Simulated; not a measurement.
## Magnetic starts on Pd (Palladium)

Several magnetic starts are tried on Pd (Palladium).

Main program and level: unnamed code; PBE with U = 1.8 eV on Pd d, ortho-atomic projectors; plane waves, U on orthogonalised atomic orbitals unless named otherwise, collinear spin, no spin–orbit coupling.

Most raw output is cut from this account.

**1. The structure**

Symmetry: Fm-3m, No. 225, cubic system. Conventional cell: a = 3.893 Å, b = 3.893 Å, c = 3.893 Å, α = 90.00°, β = 90.00°, γ = 90.00°. Nearest to Pd lie 12 Pd at 2.75 Å.

Structure file:

```cif
data_structure
_symmetry_space_group_name_H-M 'Fm-3m'
_symmetry_Int_Tables_number 225
_cell_length_a 3.8930
_cell_length_b 3.8930
_cell_length_c 3.8930
_cell_angle_alpha 90.000
_cell_angle_beta 90.000
_cell_angle_gamma 90.000
_cell_volume 59.00
loop_
_atom_site_label
_atom_site_type_symbol
_atom_site_symmetry_multiplicity
_atom_site_Wyckoff_symbol
_atom_site_fract_x
_atom_site_fract_y
_atom_site_fract_z
_atom_site_occupancy
Pd1 Pd 4 a 0.00000 0.00000 0.00000 1
```

**2. Probe run**

One run in the crystal's own cell, under PBE with U = 1.8 eV on Pd d, ortho-atomic projectors, shows which elements keep a moment. Transition or f elements with 0.3 μB or more enter the spin model; moments induced on other atoms do not.

The input, input.yaml:

```yaml
crystal:
  lattice:
    - [0.0, 1.9465, 1.9465]
    - [1.9465, 0.0, 1.9465]
    - [1.9465, 1.9465, 0.0]
  atoms:
    - { symbol: Pd, position: [0.0, 0.0, 0.0], spin: 0.6 }
magnetization:
  spin_polarized: true
kpoints:
  mp_grid: { grid: [17, 17, 17] }
hamiltonian:
  xc: pbe
  hubbard:
    sites: [{ species: Pd, l: d, u_eff: 1.8 }]
    projectors: ortho-atomic
scf:
  occupations: { method: fermi_dirac, width: 0.1 }
output:
  eigenvalues: true
```

Run with:

```sh
$ dft run input.yaml --threads 4 --pin off --max-ram 8192MiB --backend cpu --events-out ev --progress --plain --runs-dir out
```

It took 1.8 s on 4 threads of Arm Neoverse V1, shared host; peak memory 0.27 GiB; 6.4 s of CPU time.

Spin moment in the sphere by atom:

```
atom  spin moment in the sphere (μB)
 Pd1                           0.266
```

The run ends ferromagnetic; no element reaches 0.3 μB.

**3. Parallel start**

The parallel start is run again with a narrower occupation width, which is kinder to small moments.

Edit input.yaml of step 2 so:

```diff
@@ -17,3 +17,3 @@
 scf:
-  occupations: { method: fermi_dirac, width: 0.1 }
+  occupations: { method: fermi_dirac, width: 0.08 }
 output:
```

Wall time 1.7 s (4 threads); peak memory 0.27 GiB.

Spin moment in the sphere by atom:

```
atom  spin moment in the sphere (μB)
 Pd1                           0.322
```

The run ends ferromagnetic.

**4. Compensated q=(0,0,1/2) +− start**

Some crystals lose a parallel moment but keep an opposed one, so this pattern is tried.

input.yaml, the sections that differ from step 3:

```yaml
crystal:
  lattice:
    - [0.0, 1.9465, 1.9465]
    - [1.9465, 0.0, 1.9465]
    - [3.893, 3.893, 0.0]
  atoms:
    - { symbol: Pd, position: [0.0, 0.0, 0.0], spin: 0.6 }
    - { symbol: Pd, position: [0.0, 0.0, 0.5], spin: -0.6 }
kpoints:
  mp_grid: { grid: [18, 18, 9] }
output:
  eigenvalues: true
  write_density: true
  write_potential: true
  elf: true
  volumetric_format: npy
# magnetization, hamiltonian, scf: as in step 3
```

Elapsed: 32 s, on 4 threads; peak memory 1.3 GiB; 2.1 min of CPU time.

Spin moment in the sphere by atom:

```csv
atom,spin moment in the sphere (μB)
Pd1,0.346
Pd2,0.346
```

The run ends ferromagnetic.

**5. Compensated q=(0,1/2,1/2) +− start**

This run holds the same structure in another cell (b 2.753 → 5.506 Å, c 5.506 → 4.768 Å, α 60.0 → 30.0°, β 60.0 → 54.7°).

input.yaml, the sections that differ from step 4:

```yaml
crystal:
  lattice:
    - [0.0, 1.9465, 1.9465]
    - [3.893, 0.0, 3.893]
    - [3.893, 1.9465, 1.9465]
  atoms:
    - { symbol: Pd, position: [0.0, 0.0, 0.0], spin: 0.6 }
    - { symbol: Pd, position: [0.0, 0.5, 0.0], spin: -0.6 }
kpoints:
  mp_grid: { grid: [17, 17, 17] }
output:
  eigenvalues: true
# magnetization, hamiltonian, scf: as in step 4
```

Wall time 44 s (4 threads); peak memory 1.7 GiB.

Spin moment in the sphere by atom:

| atom | spin moment in the sphere (μB) |
| --- | --- |
| Pd1 | 0.321 |
| Pd2 | 0.321 |

The run ends ferromagnetic.

**6. What came out**

```
start “parallel +”                   : ferromagnetic, largest moment 0.322 μB, 1.1 meV an atom
start “compensated q=(0,0,1/2) +−”   : ferromagnetic, largest moment 0.346 μB, 0.1 meV an atom
start “compensated q=(0,1/2,1/2) +−” : ferromagnetic, largest moment 0.321 μB, 0.0 meV an atom
```

What this shows: Pd (Palladium) kept no moment of 0.3 μB in the first parallel run. Of the further starts the lowest ends ferromagnetic, with moments up to 0.32 μB. Moments of this size hang on the mesh and the occupation width. Energies are taken at zero occupation width, and those of different cells carry their own mesh errors.

[Logs and program files are shortened in this print: banners, set-up blocks, solver, clock and traceback lines can be left out without a mark of their own.]

[Logs are printed without paths, hosts, clocks, repeated set-up lines and the standing remarks that a program may print on its own settings, such as how far it seeks lower states.]

[Hosts, paths, dates, database ids (printed as entryN), source tags and the programs' standing remarks are cut or masked in the printed files.]

[Where a cell is said to come from a database of computed structures, the database is the Materials Project.]
